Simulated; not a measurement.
# BP (F-43m): O_i (void), q = 0

How does the lattice of BP (F-43m) respond to O_i (void) at charge 0, and which states lie at the filling edge? The model is a cell of 54 host atoms with 1 O put in.

Main program and level: unnamed code; plane-wave PAW DFT, r2SCAN; relaxation and single points of a defect supercell.

**1. Set-up**

The cell holds 55 atoms: 27 B, 27 P and 1 O. Its edges and angles: a = 9.623 Å, b = 9.623 Å, c = 9.623 Å, α = 60.0°, β = 60.0°, γ = 60.0°. It derives from BP (space group F-43m). Nearest the centre at fractional (0.750, 0.083, 0.750): O55 at 0.00 Å, B41 at 1.96 Å, B5 at 1.96 Å, B37 at 1.96 Å, B47 at 1.96 Å, P52 at 2.27 Å, P36 at 2.27 Å, P54 at 2.27 Å.

Structure file:

```xyz
55
Lattice="0.0000 6.8046 6.8046 6.8046 0.0000 6.8046 6.8046 6.8046 0.0000" Properties=species:S:1:pos:R:3 pbc="T T T"
B     0.0000    0.0000    0.0000
P     3.4023    3.4023    3.4023
B     2.2682    2.2682    0.0000
P     5.6705    5.6705    3.4023
B     4.5364    4.5364    0.0000
P     7.9386    7.9386    3.4023
B     2.2682    0.0000    2.2682
P     5.6705    3.4023    5.6705
B     4.5364    2.2682    2.2682
P     7.9386    5.6705    5.6705
B     6.8046    4.5364    2.2682
P    10.2068    7.9386    5.6705
B     4.5364    0.0000    4.5364
P     7.9386    3.4023    7.9386
B     6.8046    2.2682    4.5364
P    10.2068    5.6705    7.9386
B     9.0727    4.5364    4.5364
P    12.4750    7.9386    7.9386
B     0.0000    2.2682    2.2682
P     3.4023    5.6705    5.6705
B     2.2682    4.5364    2.2682
P     5.6705    7.9386    5.6705
B     4.5364    6.8046    2.2682
P     7.9386   10.2068    5.6705
B     2.2682    2.2682    4.5364
P     5.6705    5.6705    7.9386
B     4.5364    4.5364    4.5364
P     7.9386    7.9386    7.9386
B     6.8046    6.8046    4.5364
P    10.2068   10.2068    7.9386
B     4.5364    2.2682    6.8046
P     7.9386    5.6705   10.2068
B     6.8046    4.5364    6.8046
P    10.2068    7.9386   10.2068
B     9.0727    6.8046    6.8046
P    12.4750   10.2068   10.2068
B     0.0000    4.5364    4.5364
P     3.4023    7.9386    7.9386
B     2.2682    6.8046    4.5364
P     5.6705   10.2068    7.9386
B     4.5364    9.0727    4.5364
P     7.9386   12.4750    7.9386
B     2.2682    4.5364    6.8046
P     5.6705    7.9386   10.2068
B     4.5364    6.8046    6.8046
P     7.9386   10.2068   10.2068
B     6.8046    9.0727    6.8046
P    10.2068   12.4750   10.2068
B     4.5364    4.5364    9.0727
P     7.9386    7.9386   12.4750
B     6.8046    6.8046    9.0727
P    10.2068   10.2068   12.4750
B     9.0727    9.0727    9.0727
P    12.4750   12.4750   12.4750
O     5.6705   10.2068    5.6705
```

The host's dielectric constants go in as inputs: 9.31 for the electrons alone, 9.42 with the ions, computed on the host (DFPT, PBEsol, on the r2SCAN cell), and a cell off the functional's own equilibrium shifts the ionic part.

The cell's shortest repeat is 9.6 Å.

**2. Relaxation, r2SCAN**

Each atom starts 0.05 Å or so off its site in a random direction: a symmetric start keeps its symmetry, and would miss off-centre moves and Jahn–Teller distortions. Forces are taken on a 2×2×2 shifted mesh.

q0.relax/input.yaml

```yaml
crystal:
  lattice:
    - [0.0, 2.26818541, 2.26818541]
    - [2.26818541, 0.0, 2.26818541]
    - [2.26818541, 2.26818541, 0.0]
  atoms:
    - { symbol: B, position: [0.0, 0.0, 0.0] }
    - { symbol: P, position: [0.75, 0.75, 0.75] }
  supercell: [3, 3, 3]
  defects: [{ interstitial: { symbol: O, position: [0.75, 0.083333, 0.75] } }]
basis:
  ecutwfc: 500
  xc_grid: 2
hamiltonian:
  xc: r2scan
  pseudopotentials: { kind: paw, paw: { folder: soft_1 } }
kpoints:
  mp_grid: { grid: [2, 2, 2], shift: [0.5, 0.5, 0.5] }
scf:
  occupations: { method: fixed }
  max_iter: 100
output:
  forces: true
  charged_corrections: { epsilon: 9.31, static_epsilon: 9.42 }
relax:
  f_tol: 0.02
  max_steps: 80
  random_displacement: { amplitude: 0.05, seed: 9502 }
checkpoint:
  write: "../q0.relax.run"
  compress: false
  write_wavefunctions: true
  write_every: 100000
```

The run is started by

```bash
dft run input.yaml --threads 4 --pin off --max-ram 7536MiB --backend cpu --events-out ev --progress --plain --runs-dir out
```

Numbers of over 12 decimals in the logs are rounded to 6 here.

Log:

```text
[... repeated set-up lines and file paths are left out, and long positions are rounded to six places ...]
Engine: dft, aarch64-unknown-linux-gnu
Pseudopotentials: kind: paw
Pseudopotential: B, paw, valence charge 3, recommended cutoff 500 eV (meta_gga), soft_1/B.paw
Pseudopotential: P, paw, valence charge 5, recommended cutoff 500 eV (meta_gga), soft_1/P.paw
Pseudopotential: O, paw, valence charge 6, recommended cutoff 500 eV (meta_gga), soft_1/O.paw
Functional definition: r2SCAN
  parameter k0 = 0.174
  parameter k1 = 0.065
  parameter a1 = 4.9479
  exchange = r2scan_x(k0 = k0, k1 = k1, a1 = a1)
  correlation = r2scan_c
Crystal: 55 atoms, lattice volume = 630.129 Å³
Basis set: ecut = 500 eV, 16049 PW (Γ), exchange–correlation on 144×144×144 points (8 copies of the dense FFT grid, shifted against one another)
Bands: 166, of which v1, the nominal top of the filled ones, is band 111 counted from 1 (110 counted from 0)
Symmetry: 1 space group operations
k-points: 4 of 8 (time reversal used)
Non-local potential: B, projectors of the file, l = 0: 2, l = 1: 2, l = 2: 1
Non-local potential: P, projectors of the file, l = 0: 2, l = 1: 2, l = 2: 1
Non-local potential: O, projectors of the file, l = 0: 2, l = 1: 2, l = 2: 1
PAW form: soft (Blöchl's): semilocal exchange-correlation on the pseudo side does not see the compensation charge
PAW frozen core: B, regenerated for the run's functional (the file was generated under x = pbe(κ = 0.804, μ = 0.219515), c = pbe(β = 0.066725))
PAW frozen core: P, regenerated for the run's functional (the file was generated under x = pbe(κ = 0.804, μ = 0.219515), c = pbe(β = 0.066725))
PAW frozen core: O, regenerated for the run's functional (the file was generated under x = pbe(κ = 0.804, μ = 0.219515), c = pbe(β = 0.066725))
PAW one-centre angular grid: B, 302 points (default); XC on 223 of its mesh's 2233 points in the sphere
PAW one-centre angular grid: P, 302 points (default); XC on 160 Gauss nodes
PAW one-centre angular grid: O, 302 points (default); XC on 160 Gauss nodes
Initial density: superposition of atomic densities (chi_scale 0.1, normalization cell, long waves kept (reshape's long-wave potential 0.47 eV rms))
Initial wavefunctions: pseudopotential atomic-orbital guess
Functional: x = r2scan, c = r2scan; τ floored in thin density (d = 2e-4 eV/Å³)
SCF iter   1: F=—  HF=-25327.377463 eV  |F-HF|=—  |Δ(HF+E_count)|=         —  Δρ=1.17e-1  dr2=1.51e2  dr2_τ=7.69e0  ethr=3.10e-3  ⟨swp⟩=6.0  Hψ=2388  notcnv=0  defer=209
preconditioner: auto → Resta (q_TF=auto, 2.293 Å⁻¹)  ε∞=4.6  [insulator: Δε(μ)=0.098 eV  Ē_g=11.669 eV  n_scr=136 (ndim 8)  ℏωp=22.0 eV  f_vac=0.000  ε∞_Penn≈4.6]
SCF iter   2: F=—  HF=-25319.763072 eV  |F-HF|=—  |Δ(HF+E_count)|=    7.61e0  Δρ=9.76e-2  dr2=6.29e1  dr2_τ=6.89e0  ethr=3.10e-3  ⟨swp⟩=4.0  Hψ=1761  notcnv=0  defer=209
SCF iter   3: F=—  HF=-25308.901519 eV  |F-HF|=—  |Δ(HF+E_count)|=    1.09e1  Δρ=3.44e-2  dr2=6.89e0  dr2_τ=2.49e-1  ethr=3.10e-3  ⟨swp⟩=4.8  Hψ=1255  notcnv=0  defer=210
SCF iter   4: F=—  HF=-25308.727032 eV  |F-HF|=—  |Δ(HF+E_count)|=   1.74e-1  Δρ=1.98e-2  dr2=3.40e0  dr2_τ=1.50e-1  ethr=3.10e-3  ⟨swp⟩=4.0  Hψ=1166  notcnv=0  defer=210
SCF iter   5: F=—  HF=-25308.340142 eV  |F-HF|=—  |Δ(HF+E_count)|=   3.87e-1  Δρ=5.27e-3  dr2=1.86e-1  dr2_τ=1.54e-2  ethr=1.53e-3  ⟨swp⟩=4.0  Hψ=1110  notcnv=0  defer=211
SCF iter   6: F=—  HF=-25308.319476 eV  |F-HF|=—  |Δ(HF+E_count)|=   2.07e-2  Δρ=9.65e-4  dr2=5.72e-3  dr2_τ=4.36e-4  ethr=8.39e-5  ⟨swp⟩=3.5  Hψ=1157  notcnv=0  defer=212
SCF iter   7: F=—  HF=-25308.320793 eV  |F-HF|=—  |Δ(HF+E_count)|=   1.32e-3  Δρ=4.80e-4  dr2=1.24e-3  dr2_τ=6.50e-5  ethr=2.57e-6  ⟨swp⟩=2.0  Hψ=927  notcnv=0  defer=212
SCF iter   8: F=—  HF=-25308.320881 eV  |F-HF|=—  |Δ(HF+E_count)|=   8.76e-5  Δρ=1.39e-4  dr2=8.31e-5  dr2_τ=5.52e-6  ethr=5.58e-7  ⟨swp⟩=2.0  Hψ=921  notcnv=0  defer=212
SCF iter   9: F=-25308.320894 eV  HF=-25308.320894 eV  |F-HF|=2.16e-7  |Δ(HF+E_count)|=   1.31e-5  Δρ=3.02e-5  dr2=2.87e-6  dr2_τ=2.19e-7  ethr=4.50e-9  ⟨swp⟩=4.0  Hψ=2266  notcnv=0
SCF 1 converged in 9 iterations: F = -25308.320894 eV  dr2 = 2.87e-6
  greatest PAW one-centre occupation: 0.906 electrons in one spin orbital (limit 2), on the O atom at site 54 (counted from 0), in its partial waves of l = 0
relax step   1: F+E_penalty+E_count = -25308.32089353 eV  Δ(F+E_penalty+E_count) = +0.000e0 eV  max|allowed force component| = 2.091e0 eV/Å  Δτ_max = 0.0000 Å  (9 SCF iters, dr2 threshold 1.00e-5 eV, accepted)
[... the SCF cycles and remarks between the steps are left out from here to the last step ...]
relax step   2: F+E_penalty+E_count = -25309.82981816 eV  Δ(F+E_penalty+E_count) = -1.509e0 eV  max|allowed force component| = 2.221e0 eV/Å  Δτ_max = 0.0742 Å  (6 SCF iters, dr2 threshold 1.00e-4 eV, accepted)
relax step   3: F+E_penalty+E_count = -25310.80323522 eV  Δ(F+E_penalty+E_count) = -9.734e-1 eV  max|allowed force component| = 2.677e0 eV/Å  Δτ_max = 0.2000 Å  (6 SCF iters, dr2 threshold 1.00e-4 eV, accepted)
relax step   4: F+E_penalty+E_count = -25311.50401077 eV  Δ(F+E_penalty+E_count) = -7.008e-1 eV  max|allowed force component| = 3.106e0 eV/Å  Δτ_max = 0.1901 Å  (6 SCF iters, dr2 threshold 1.00e-4 eV, accepted)
relax step   5: F+E_penalty+E_count = -25312.57068772 eV  Δ(F+E_penalty+E_count) = -1.067e0 eV  max|allowed force component| = 3.959e0 eV/Å  Δτ_max = 0.1965 Å  (6 SCF iters, dr2 threshold 1.00e-4 eV, accepted)
relax step   6: F+E_penalty+E_count = -25314.16943903 eV  Δ(F+E_penalty+E_count) = -1.599e0 eV  max|allowed force component| = 3.039e0 eV/Å  Δτ_max = 0.1953 Å  (6 SCF iters, dr2 threshold 1.00e-4 eV, accepted)
relax step   7: F+E_penalty+E_count = -25315.79807267 eV  Δ(F+E_penalty+E_count) = -1.629e0 eV  max|allowed force component| = 1.528e0 eV/Å  Δτ_max = 0.1974 Å  (6 SCF iters, dr2 threshold 1.00e-4 eV, accepted)
relax step   8: F+E_penalty+E_count = -25316.35457853 eV  Δ(F+E_penalty+E_count) = -5.565e-1 eV  max|allowed force component| = 5.353e-1 eV/Å  Δτ_max = 0.1993 Å  (6 SCF iters, dr2 threshold 1.00e-4 eV, accepted)
relax step   9: F+E_penalty+E_count = -25316.40352470 eV  Δ(F+E_penalty+E_count) = -4.895e-2 eV  max|allowed force component| = 5.038e-1 eV/Å  Δτ_max = 0.0816 Å  (5 SCF iters, dr2 threshold 3.52e-5 eV, accepted)
relax step  10: F+E_penalty+E_count = -25316.41414942 eV  Δ(F+E_penalty+E_count) = -1.062e-2 eV  max|allowed force component| = 1.828e-1 eV/Å  Δτ_max = 0.0691 Å  (5 SCF iters, dr2 threshold 3.12e-5 eV, accepted)
relax step  11: F+E_penalty+E_count = -25316.41352964 eV  Δ(F+E_penalty+E_count) = +6.198e-4 eV  max|allowed force component| = 1.923e-1 eV/Å  Δτ_max = 0.1196 Å  (6 SCF iters, dr2 threshold 4.40e-6 eV, rejected (line search))
relax step  12: F+E_penalty+E_count = -25316.41685461 eV  Δ(F+E_penalty+E_count) = -2.705e-3 eV  max|allowed force component| = 3.810e-2 eV/Å  Δτ_max = 0.0578 Å  (6 SCF iters, accepted)
SCF iter   1: F=—  HF=-25316.417098 eV  |F-HF|=—  |Δ(HF+E_count)|=         —  Δρ=1.81e-4  dr2=1.50e-4  dr2_τ=6.46e-4  ethr=4.55e-7  ⟨swp⟩=5.0  Hψ=1438  notcnv=0  defer=212
SCF iter   2: F=—  HF=-25316.417186 eV  |F-HF|=—  |Δ(HF+E_count)|=   8.78e-5  Δρ=8.08e-5  dr2=2.48e-5  dr2_τ=1.97e-6  ethr=6.74e-8  ⟨swp⟩=2.0  Hψ=1140  notcnv=0  defer=211
SCF iter   3: F=—  HF=-25316.416964 eV  |F-HF|=—  |Δ(HF+E_count)|=   2.22e-4  Δρ=3.10e-5  dr2=3.16e-6  dr2_τ=3.31e-7  ethr=1.12e-8  ⟨swp⟩=2.0  Hψ=918  notcnv=0  defer=207
SCF iter   4: F=—  HF=-25316.416964 eV  |F-HF|=—  |Δ(HF+E_count)|=   2.92e-7  Δρ=5.89e-6  dr2=1.36e-7  dr2_τ=9.14e-9  ethr=1.43e-9  ⟨swp⟩=2.8  Hψ=923  notcnv=0  defer=207
SCF iter   5: F=-25316.416964 eV  HF=-25316.416964 eV  |F-HF|=2.07e-9  |Δ(HF+E_count)|=   5.53e-8  Δρ=1.40e-6  dr2=9.44e-9  dr2_τ=8.05e-10  ethr=4.50e-11  ⟨swp⟩=5.0  Hψ=2017  notcnv=0
SCF 13 converged in 5 iterations: F = -25316.416964 eV  dr2 = 9.44e-9
relax step  13: F+E_penalty+E_count = -25316.41696423 eV  Δ(F+E_penalty+E_count) = -1.096e-4 eV  max|allowed force component| = 5.555e-3 eV/Å  Δτ_max = 0.0041 Å  (5 SCF iters, accepted)
NSCF: frozen V_eff on 4 k-points
the band table was solved once a step of the walk had ended and its energy, with any forces and stress, was formed, with the checks that follow a solve (4068 applications of the Hamiltonian). They found nothing against the state; [...]
iter 1 solved again at ethr=4.26e-12 eV; its pass at ethr=3.10e-3 eV (dr2=9.46e-9 eV) is discarded
SCF iter   1: F=—  HF=-25316.416964 eV  |F-HF|=—  |Δ(HF+E_count)|=         —  Δρ=1.40e-6  dr2=9.45e-9  dr2_τ=8.05e-10  ethr=4.26e-12  ⟨swp⟩=1.0  Hψ=1844  notcnv=0
SCF iter   2: F=-25316.416964 eV  HF=-25316.416964 eV  |F-HF|=1.54e-9  |Δ(HF+E_count)|=   2.11e-9  Δρ=7.88e-7  dr2=3.13e-9  dr2_τ=1.03e-10  ethr=4.26e-12  ⟨swp⟩=3.5  Hψ=1570  notcnv=0
SCF 14 converged in 2 iterations: F = -25316.416964 eV  dr2 = 3.13e-9
NSCF: frozen V_eff on 4 k-points
the band table was solved once a step of the walk had ended and its energy, with any forces and stress, was formed, with the checks that follow a solve (2464 applications of the Hamiltonian). They found nothing against the state; [...]
SCF converged after 2 iterations
Free energy (F): -25316.416964 eV
Harris-Foulkes:  -25316.416964 eV  (|F-HF|=1.54e-9)
Internal energy: -25316.416964 eV  (E = F + TS)
E sigma→0 (E₀):  -25316.416964 eV
Fermi energy:    9.067779 eV
--- Per-component energies (eV) ---
  E_band       = 517.524922
  E_kinetic    = 3453.065669
  E_local      = -2191.160696  (includes V_loc(G=0)·N_el)
  E_nonlocal   = 1103.722613
  E_hartree    = 694.802968
  E_xc         = -2818.136056
  E_vxc        = -3054.512021  (∫ρ·V_xc dr)
  E_paw        = -17598.953637  (= ΣΔE_a)
  E_vpaw       = -323.799732  (= ΣTr[D̂ρ^β])
  E_aug_tail   = 0.000290  (compensation charges beyond the density's cutoff)
  E_vtau       = 140.602895  (kinetic-family band-sum trace: ∫τ·v_τ [+ j·A + Jᵃ·Aᵃ] dr)
  E_ewald      = -7956.775494
  E_core_change = -2.982622  (= ΣΔE_core)
  E_smearing   = -0.000000  (= −TS)
  E_closure    = -0.000000  (closes the sum)
  Σ components = -25316.416964   (vs F -25316.416964, Δ=0.00e0)
--- Forces (eV/Å), atoms counted from 1 ---
  atom   1  B     -0.00099542    -0.00031682     0.00185350
  atom   2  P      0.00014188    -0.00003640    -0.00017244
  [... 2 atoms left out ...]
  atom   5  B     -0.00541570     0.00549860     0.00265339
  [... 16 atoms left out ...]
  atom  22  P      0.00000492     0.00066283    -0.00010188
  [... 1 atom left out ...]
  atom  24  P      0.00061391    -0.00009487    -0.00032650
  [... 11 atoms left out ...]
  atom  36  P      0.00051900    -0.00028459    -0.00015916
  atom  37  B     -0.00311818    -0.00206853     0.00310343
  [... 3 atoms left out ...]
  atom  41  B     -0.00068246     0.00001517     0.00080044
  [... 5 atoms left out ...]
  atom  47  B      0.00117945    -0.00089020     0.00141144
  [... 4 atoms left out ...]
  atom  52  P     -0.00016465    -0.00024564     0.00177647
  [... 1 atom left out ...]
  atom  54  P      0.00103028     0.00471069    -0.00188432
  atom  55  O      0.00553477    -0.00479974    -0.00283839
  max |Σ_I F_I| component: 5.81e-3 eV/Å
--- Band table (eV) ---
  k-point 0: bands = ["-14.0886", "-6.7826", "-5.8211", "-5.5191", [... 158 left out ...] "15.8099", "16.0510", "16.2416", "16.7686"]
  k-point 1: bands = ["-14.0886", "-6.5419", "-6.0990", "-5.7832", [... 158 left out ...] "15.7577", "15.8502", "15.9483", "15.9787"]
  [... further k-points left out ...]
--- Relaxed structure (13 steps of the walk, 12 accepted, 0 SCFs on fresh bases) ---
  F+E_penalty+E_count = -25316.41696423 eV   max|allowed force component| = 5.555e-3 eV/Å
  atoms:
    - { symbol: B, position: [-0.003487, -0.002456, 0.009114] }
    - { symbol: P, position: [0.247146, 0.253718, 0.247012] }
    [... 2 atoms left out ...]
    - { symbol: B, position: [0.005710, 0.021146, 0.621592] }
    [... 16 atoms left out ...]
    - { symbol: P, position: [0.582553, 0.250660, 0.582539] }
    [... 1 atom left out ...]
    - { symbol: P, position: [0.583214, 0.246615, 0.918918] }
    [... 11 atoms left out ...]
    - { symbol: P, position: [0.582765, 0.916682, 0.920238] }
    - { symbol: B, position: [0.647547, -0.004974, 0.027932] }
    [... 3 atoms left out ...]
    - { symbol: B, position: [0.667603, 0.001142, 0.667135] }
    [... 5 atoms left out ...]
    - { symbol: B, position: [0.667983, 0.331940, 0.665125] }
    [... 4 atoms left out ...]
    - { symbol: P, position: [0.918208, 0.919896, 0.565540] }
    [... 1 atom left out ...]
    - { symbol: P, position: [0.892757, 0.903192, 0.968196] }
    - { symbol: O, position: [0.890486, 0.009672, 0.785471] }
```

It took 5.2 min on 4 threads of Arm Neoverse V1, shared host; peak memory 3 GiB.

Relaxation path:

| step | energy less that of the first step (eV) | largest force component (eV/Å) |
| --- | --- | --- |
| 1 | 0.0000 | 2.0905 |
| 2 | -1.5089 | 2.2215 |
| 3 | -2.4823 | 2.6770 |
| 4 | -3.1831 | 3.1064 |
| 5 | -4.2498 | 3.9590 |
| 6 | -5.8485 | 3.0391 |
| 7 | -7.4772 | 1.5276 |
| 8 | -8.0337 | 0.5353 |
| 9 | -8.0826 | 0.5038 |
| 10 | -8.0933 | 0.1828 |
| 11 | -8.0926 | 0.1923 |
| 12 | -8.0960 | 0.0381 |
| 13 | -8.0961 | 0.0056 |

Relaxation step 11 was tried and not accepted.

The atoms that moved most (Å, from the sites as typed, ahead of the random displacement, the mean shift of all atoms taken out):

| atom | dx | dy | dz | length |
| --- | --- | --- | --- | --- |
| O55 | -0.267 | 1.198 | 0.459 | 1.311 |
| P54 | 0.252 | 0.189 | -0.250 | 0.402 |
| B5 | -0.170 | -0.267 | 0.187 | 0.368 |
| B37 | 0.149 | 0.061 | -0.160 | 0.227 |
| P40 | -0.061 | -0.150 | 0.135 | 0.211 |
| P52 | -0.106 | -0.110 | 0.037 | 0.157 |
| P32 | 0.110 | 0.003 | -0.110 | 0.156 |
| B9 | -0.026 | -0.113 | 0.078 | 0.140 |

The largest force component ends at 0.0056 eV/Å, within the tolerance of 0.02 eV/Å. The energy fell by 8.10 eV, counted from the randomly displaced start.

Neighbours of O55 at the end:

| atom | distance (Å) |
| --- | --- |
| B5 | 1.389 |
| P54 | 1.535 |
| B37 | 2.340 |
| P40 | 2.375 |
| P52 | 2.516 |
| B1 | 2.741 |
| B47 | 2.791 |
| P24 | 2.825 |
| B13 | 2.863 |
| P16 | 2.885 |

Among the bonds that opened: P54–B5 1.96 to 2.72 Å.

Among the atoms that came to bonding distance: B5–O55 1.39 Å (from 1.96); P54–O55 1.54 Å (from 2.27).

(Part 1 of 2 ends here.)

[Logs are printed without paths, hosts, clocks, repeated set-up lines and the standing remarks that a program may print on its own settings, such as how far it seeks lower states.]

[Hosts, paths, dates, database ids (printed as entryN), source tags and the programs' standing remarks are cut or masked in the printed files.]

[A defect's name tells the site on which it was built; relaxed atoms can leave that site.]

[For some hosts the program warned that the k-mesh of the response run may be too coarse for force constants and the static dielectric constant; such warnings are not shown here.]
